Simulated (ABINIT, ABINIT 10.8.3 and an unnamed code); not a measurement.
# BN (P6_3/mmc): one GW calculation in two programs

Aim: repeat a many-body step on BN (P6_3/mmc) in a second program.

Method: PBE and many-body steps on it, plane waves, in ABINIT 10.8.3 and the unnamed code.

### Step 1. Starting point

Symmetry: P6_3/mmc, No. 194, hexagonal system. Conventional cell: a = 2.504 Å, b = 2.504 Å, c = 6.661 Å, α = 90.00°, β = 90.00°, γ = 120.00°. Nearest to B lie 3 N at 1.45 Å. N has 3 B at 1.45 Å nearest. Farther neighbours and most contacts between anions are not listed.

The cell and positions come from the Crystallography Open Database and are kept as given unless a step says otherwise.

### Step 2. Empty states on the mesh, 6×6×4 mesh, 340 bands

This step: ABINIT 10.8.3; DFT, PBE, plane waves, norm-conserving pseudopotentials.

The sums over transitions need many empty states on a uniform mesh; this step solves for them.

File run.abi:

```
acell 3*1.0 Angstrom
rprim 
  2.503989999987 0.000000000003 0.000000000000
  -1.251994999996 2.168518950810 0.000000000000
  0.000000000000 0.000000000000 6.661200000000
ntypat 2
znucl 5 7
natom 4
typat 1 1 2 2
xred 
  0.333333333333 0.666666666667 0.250000000000
  0.666666666667 0.333333333333 0.750000000000
  0.333333333333 0.666666666667 0.750000000000
  0.666666666667 0.333333333333 0.250000000000
pp_dirpath "pseudos"
pseudos "B.upf, N.upf"
ecut 36
ngkpt 6 6 4
nshiftk 1
shiftk 0 0 0
kptopt 1
chksymbreak 0
irdden 1
istwfk *1
nband 340
prtvol 0
optdriver 6
gwr_task "HDIAGO"
paral_kgb 0
occopt 1
indata_prefix "in"
outdata_prefix "out"
tmpdata_prefix "tmp"
```

The run is started by

```
$ OMP_NUM_THREADS=1 mpirun -n 8 abinit run.abi > log
```

The log of the run:

```text
.Version 10.8.3 of ABINIT. v10.8.2 released Aug 2026.

 Symmetries : space group P6_3/m m c (#194); Bravais hP (primitive hexag.)
[... echo of the input left out ...]
== DATASET  1 ==================================================================
-   mpi_nproc: 8, omp_nthreads: 1 (-1 if OMP is not activated)

--- !DatasetInfo
iteration_state: {dtset: 1, }
dimensions: {natom: 4, nkpt: 21, mband: 340, nsppol: 1, nspinor: 1, nspden: 1, mpw: 2542, }
cutoff_energies: {ecut:  36.0, pawecutdg:  -1.0, }
[...]
Indirect band gap semiconductor
 Fundamental gap:     4.314 (eV)
   VBM:     2.782 (eV) at k: [ 3.3333E-01,  3.3333E-01,  5.0000E-01]
   CBM:     7.096 (eV) at k: [ 5.0000E-01,  0.0000E+00,  0.0000E+00]
 Direct gap:         4.670 (eV) at k: [ 3.3333E-01,  3.3333E-01,  5.0000E-01]

== END DATASET(S) ==============================================================
================================================================================

 -outvars: echo values of variables after computation  --------
           etotal      0.0000000000E+00
            nband         340
             nkpt          21
          spgroup         194
 [... the other variables as echoed above ...]

 Calculation completed.
```

Elapsed: 69 s, on 8 MPI ranks of Intel Xeon Platinum 8375C at 2.90GHz (Ice Lake), shared host; peak memory 3.3 GiB; 8.4 min of CPU time.

This step gave:

| Property | Result |
| --- | --- |
| gap | 4.314 eV |
| k of the valence top | 0.3333, 0.3333, 0.5 |
| k of the conduction bottom | 0.5, 0, 0 |
| least direct gap | 4.670 eV |
| k points computed | 21 |
| lowest point of the top converged band, above the valence top | 234.9443 eV |

On this mesh the gap is 4.314 eV.

The density comes from a self-consistent run that is not shown.

### Step 3. Screening, 6×6×4 mesh, 140 bands, screening to 212.2 eV

The RPA dielectric matrix is built and inverted for each q.

This step: RPA screening on PBE, plane waves, norm-conserving pseudopotentials.

run.abi: that of step 2 with these lines changed.

```diff
@@ -22,10 +22,11 @@
 chksymbreak 0
-irdden 1
 istwfk *1
-nband 340
-prtvol 0
-optdriver 6
-gwr_task "HDIAGO"
-paral_kgb 0
 occopt 1
+irdwfk 1
+optdriver 3
+nband 140
+ecuteps 7.8
+inclvkb 2
+awtr 1
+symchi 1
 indata_prefix "in"
```

The log of the run:

```text
.Version 10.8.3 of ABINIT. v10.8.2 released Aug 2026.

 Symmetries : space group P6_3/m m c (#194); Bravais hP (primitive hexag.)
[... echo of the input left out ...]
== DATASET  1 ==================================================================
-   mpi_nproc: 8, omp_nthreads: 1 (-1 if OMP is not activated)

--- !DatasetInfo
iteration_state: {dtset: 1, }
dimensions: {natom: 4, nkpt: 21, mband: 140, nsppol: 1, nspinor: 1, nspden: 1, mpw: 2542, }
cutoff_energies: {ecut:  36.0, pawecutdg:  -1.0, }
electrons: {nelect:   1.60000000E+01, charge:   0.00000000E+00, occopt:   1.00000000E+00, tsmear:   1.00000000E-02, }

 SCREENING: Calculation of the susceptibility and dielectric matrices

 Based on a program developped by R.W. Godby, V. Olevano, G. Onida, and L. Reining.
 Incorporated in ABINIT by V. Olevano, G.-M. Rignanese, and M. Torrent.
.Using double precision arithmetic ; gwpc =  8

[... cell and pseudopotentials left out ...]
--------------------------------------------------------------------------------

 ==== K-mesh for the wavefunctions ====
 Number of points in the irreducible wedge :    21
[... list of points left out ...]
 Together with 24 symmetry operations and time-reversal symmetry
 yields   144 points in the full Brillouin Zone.

 ==== Q-mesh for the screening function ====
 Number of points in the irreducible wedge :    21
[... list of points left out ...]
 Together with 24 symmetry operations and time-reversal symmetry
 yields   144 points in the full Brillouin Zone.

 setmesh: FFT mesh size selected  =    15x   15x   50
          total number of points  =        11250

 vcoul_init : cutoff-mode = AUXILIARY_FUNCTION
 q-points for optical limit:   1
     1)      0.000010    0.000020    0.000030

- screening: taking advantage of time-reversal symmetry
- Maximum band index for partially occupied states nbvw = 8
- Remaining bands to be divided among processors   nbcw = 132
- Number of bands treated by each node ~16

 Number of electrons calculated from density =   16.0000; Expected =   16.0000
 average of density, n =  0.065550
 r_s =    1.5386
 omega_plasma =   24.6969 [eV]

 calculating chi0 at frequencies [eV] :
  1    0.000000E+00    0.000000E+00
  2    0.000000E+00    2.469694E+01

--------------------------------------------------------------------------------
  q-point number  1        q = ( 0.000000, 0.000000, 0.000000) [r.l.u.]
--------------------------------------------------------------------------------
[... chi0 elements left out ...]
 For q-point:  0.000010 0.000020 0.000030
  dielectric constant =   4.2249
  dielectric constant without local fields =   4.5500

  Average fulfillment of the sum rule on Im[epsilon] for q-point    1 :     89.76  [%]
[... wings left out ...]
  q-point number  2        q = ( 0.166667, 0.000000, 0.000000) [r.l.u.]
--------------------------------------------------------------------------------
[... chi0 elements left out ...]
  Average fulfillment of the sum rule on Im[epsilon] for q-point    2 :     93.88  [%]

 [... 19 further q-points ...]
```

Elapsed: 2.7 min, on 8 MPI ranks; peak memory 1.6 GiB; 20 min of CPU time.

Numbers from this step:

```yaml
eps_infinity_with_local_fields_on_this_mesh_along_the_program_s_q_direction: 4.225
the_same_without_local_fields: 4.55
plasma_frequency: 24.70 eV
plane_waves_in_the_screening_matrix: 225
```

Local fields lower ε∞ by 7 %. On a Γ-centred mesh this coarse the value itself is usually too large, while a short band sum pulls it down.

### Step 4. ABINIT, norm-conserving, Godby-Needs plasmon pole

The self-energy is evaluated for the states that the input lists, and the levels follow from it, in one-shot runs by the linearised quasiparticle equation.

This step: G0W0 on PBE, plane waves, norm-conserving pseudopotentials.

run.abi: that of step 3 with these lines changed.

```diff
@@ -25,8 +25,19 @@
 irdwfk 1
-optdriver 3
+optdriver 4
 nband 140
+gwcalctyp 0
+ecutsigx 36
+symsigma 1
+nkptgw 3
+kptgw 
+  0.3333333333 0.3333333333 0.5000000000
+  0.5000000000 0.0000000000 0.0000000000
+  0.0000000000 0.0000000000 0.0000000000
+bdgw 
+  7 10
+  7 10
+  7 10
 ecuteps 7.8
-inclvkb 2
-awtr 1
-symchi 1
+irdscr 1
+ppmodel 1
 indata_prefix "in"
```

The log of the run:

```text
.Version 10.8.3 of ABINIT. v10.8.2 released Aug 2026.

 Symmetries : space group P6_3/m m c (#194); Bravais hP (primitive hexag.)
[... echo of the input left out ...]
== DATASET  1 ==================================================================
-   mpi_nproc: 8, omp_nthreads: 1 (-1 if OMP is not activated)

--- !DatasetInfo
iteration_state: {dtset: 1, }
dimensions: {natom: 4, nkpt: 21, mband: 140, nsppol: 1, nspinor: 1, nspden: 1, mpw: 2542, }
cutoff_energies: {ecut:  36.0, pawecutdg:  -1.0, }
electrons: {nelect:   1.60000000E+01, charge:   0.00000000E+00, occopt:   1.00000000E+00, tsmear:   1.00000000E-02, }

 SIGMA: Calculation of the GW corrections

 Based on a program developped by R.W. Godby, V. Olevano, G. Onida, and L. Reining.
 Incorporated in ABINIT by V. Olevano, G.-M. Rignanese, and M. Torrent.
.Using double precision arithmetic ; gwpc =  8

[... cell and pseudopotentials left out ...]
--------------------------------------------------------------------------------

 ==== K-mesh for the wavefunctions ====
 Number of points in the irreducible wedge :    21
[... list of points left out ...]
 Together with 24 symmetry operations and time-reversal symmetry
 yields   144 points in the full Brillouin Zone.

 ==== Q-mesh for screening function ====
 Number of points in the irreducible wedge :    21
[... list of points left out ...]
 Together with 24 symmetry operations and time-reversal symmetry
 yields   144 points in the full Brillouin Zone.

 vcoul_init : cutoff-mode = AUXILIARY_FUNCTION
 q-points for optical limit:   1
     1)      0.000010    0.000020    0.000030
 setmesh: FFT mesh size selected  =    24x   24x   72
          total number of points  =        41472

 Number of electrons calculated from density =   16.0000; Expected =   16.0000
 average of density, n =  0.065550
 r_s =    1.5386
 omega_plasma =   24.6969 [eV]

 === KS Band Gaps ===
  >>>> For spin  1
   Minimum direct gap =   4.6696 [eV], located at k-point      :   0.3333  0.3333  0.5000
   Fundamental gap    =   4.3142 [eV], Top of valence bands at :   0.3333  0.3333  0.5000
                                       Bottom of conduction at :   0.5000  0.0000  0.0000
 SIGMA fundamental parameters:
 PLASMON POLE MODEL  1
 number of plane-waves for SigmaX                 2481
 number of plane-waves for SigmaC and W            225
 number of plane-waves for wavefunctions          2481
 number of bands                                   140
 number of independent spin polarizations            1
 number of spinorial components                      1
 number of k-points in IBZ                          21
 number of q-points in IBZ                          21
 number of symmetry operations                      24
 number of k-points in BZ                          144
 number of q-points in BZ                          144
 number of frequencies for dSigma/dE                 9
 frequency step for dSigma/dE [eV]                0.25
 number of omega for Sigma on real axis              0
 max omega for Sigma on real axis  [eV]           0.00
 zcut for avoiding poles [eV]                     0.10

 EPSILON^-1 parameters (SCR file):
 dimension of the eps^-1 matrix on file            225
 dimension of the eps^-1 matrix used               225
 number of plane-waves for wavefunctions          2481
 number of bands                                   140
 number of q-points in IBZ                          21
 number of frequencies                               2
 number of real frequencies                          1
 number of imag frequencies                          1

 matrix elements of self-energy operator (all in [eV])

 Perturbative Calculation

--- !SelfEnergy_ee
iteration_state: {dtset: 1, }
kpoint     : [   0.333,    0.333,    0.500, ]
spin       : 1
KS_gap     :    4.670
QP_gap     :    6.258
Delta_QP_KS:    1.588
data: !SigmaeeData |
     Band     E0 <VxcDFT>   SigX SigC(E0)      Z dSigC/dE  Sig(E)    E-E0       E
        7   2.782 -16.630 -19.896   2.341   0.804  -0.243 -17.374  -0.743   2.038
        8   2.782 -16.630 -19.896   2.341   0.804  -0.243 -17.374  -0.743   2.038
        9   7.451 -10.920  -5.627  -4.278   0.832  -0.202 -10.076   0.845   8.296
       10   7.451 -10.920  -5.627  -4.278   0.832  -0.202 -10.076   0.845   8.296

--- !SelfEnergy_ee
iteration_state: {dtset: 1, }
kpoint     : [   0.500,    0.000,    0.000, ]
spin       : 1
KS_gap     :    4.750
QP_gap     :    6.289
Delta_QP_KS:    1.538
data: !SigmaeeData |
     Band     E0 <VxcDFT>   SigX SigC(E0)      Z dSigC/dE  Sig(E)    E-E0       E
        7   1.355 -14.859 -18.586   2.477   0.804  -0.243 -15.865  -1.006   0.349
        8   2.345 -16.389 -19.872   2.473   0.803  -0.246 -17.199  -0.810   1.535
[...]
--- !SelfEnergy_ee
iteration_state: {dtset: 1, }
kpoint     : [   0.000,    0.000,    0.000, ]
spin       : 1
KS_gap     :    6.581
QP_gap     :    7.877
Delta_QP_KS:    1.296
data: !SigmaeeData |
     Band     E0 <VxcDFT>   SigX SigC(E0)      Z dSigC/dE  Sig(E)    E-E0       E
[...]
8   1.476 -18.428 -22.714   3.061   0.811  -0.233 -19.421  -0.993   0.483
        9   8.056  -8.607  -4.485  -3.768   0.854  -0.171  -8.304   0.303   8.359
       10  13.045 -13.671  -7.109  -4.919   0.803  -0.246 -12.352   1.318  14.363

== END DATASET(S) ==============================================================
================================================================================

 -outvars: echo values of variables after computation  --------
           etotal      0.0000000000E+00
            nband         140
             nkpt          21
          spgroup         194
 [... the other variables as echoed above ...]

 Calculation completed.
```

Run time: 36 s. Hardware: 8 MPI ranks; peak memory 1.8 GiB.

This step gave:

```yaml
g0w0_gap_on_the_points_computed: 5.786 eV
starting_gap_on_the_mesh: 4.314 eV
k_of_the_valence_top: 0.3333, 0.3333, 0.5
k_of_the_conduction_bottom: 0.5, 0, 0
z_at_the_valence_top: 0.804
z_at_the_conduction_bottom: 0.84
least_direct_g0w0_gap_on_the_computed_points: 6.258 eV
```

The gap on the mesh goes from 4.31 eV to 5.79 eV, a correction of +1.47 eV.

(Continued in part 2 of 2.)

[Paths, hosts, dates, memory and timing lines, banners, echoed tables and standing remarks are left out of the program output.]

[Logs are printed without paths, hosts, clocks, repeated set-up lines and the standing remarks that a program may print on its own settings, such as how far it seeks lower states.]

[Runs of the session that timed out or met a known fault of the program may be left out.]

[Hosts, paths, dates, database ids (printed as entryN), source tags and the programs' standing remarks are cut or masked in the printed files.]

[G0W0 gaps are taken among the corrected bands and points alone; a level outside them can change the order at an edge.]

[Where the unnamed code stands beside ABINIT at settings called matched, ABINIT's density can come from a denser mesh and the files from another edition; pairs whose starting gaps differed by over 0.03 eV were left out, so agreement reads better than it is.]
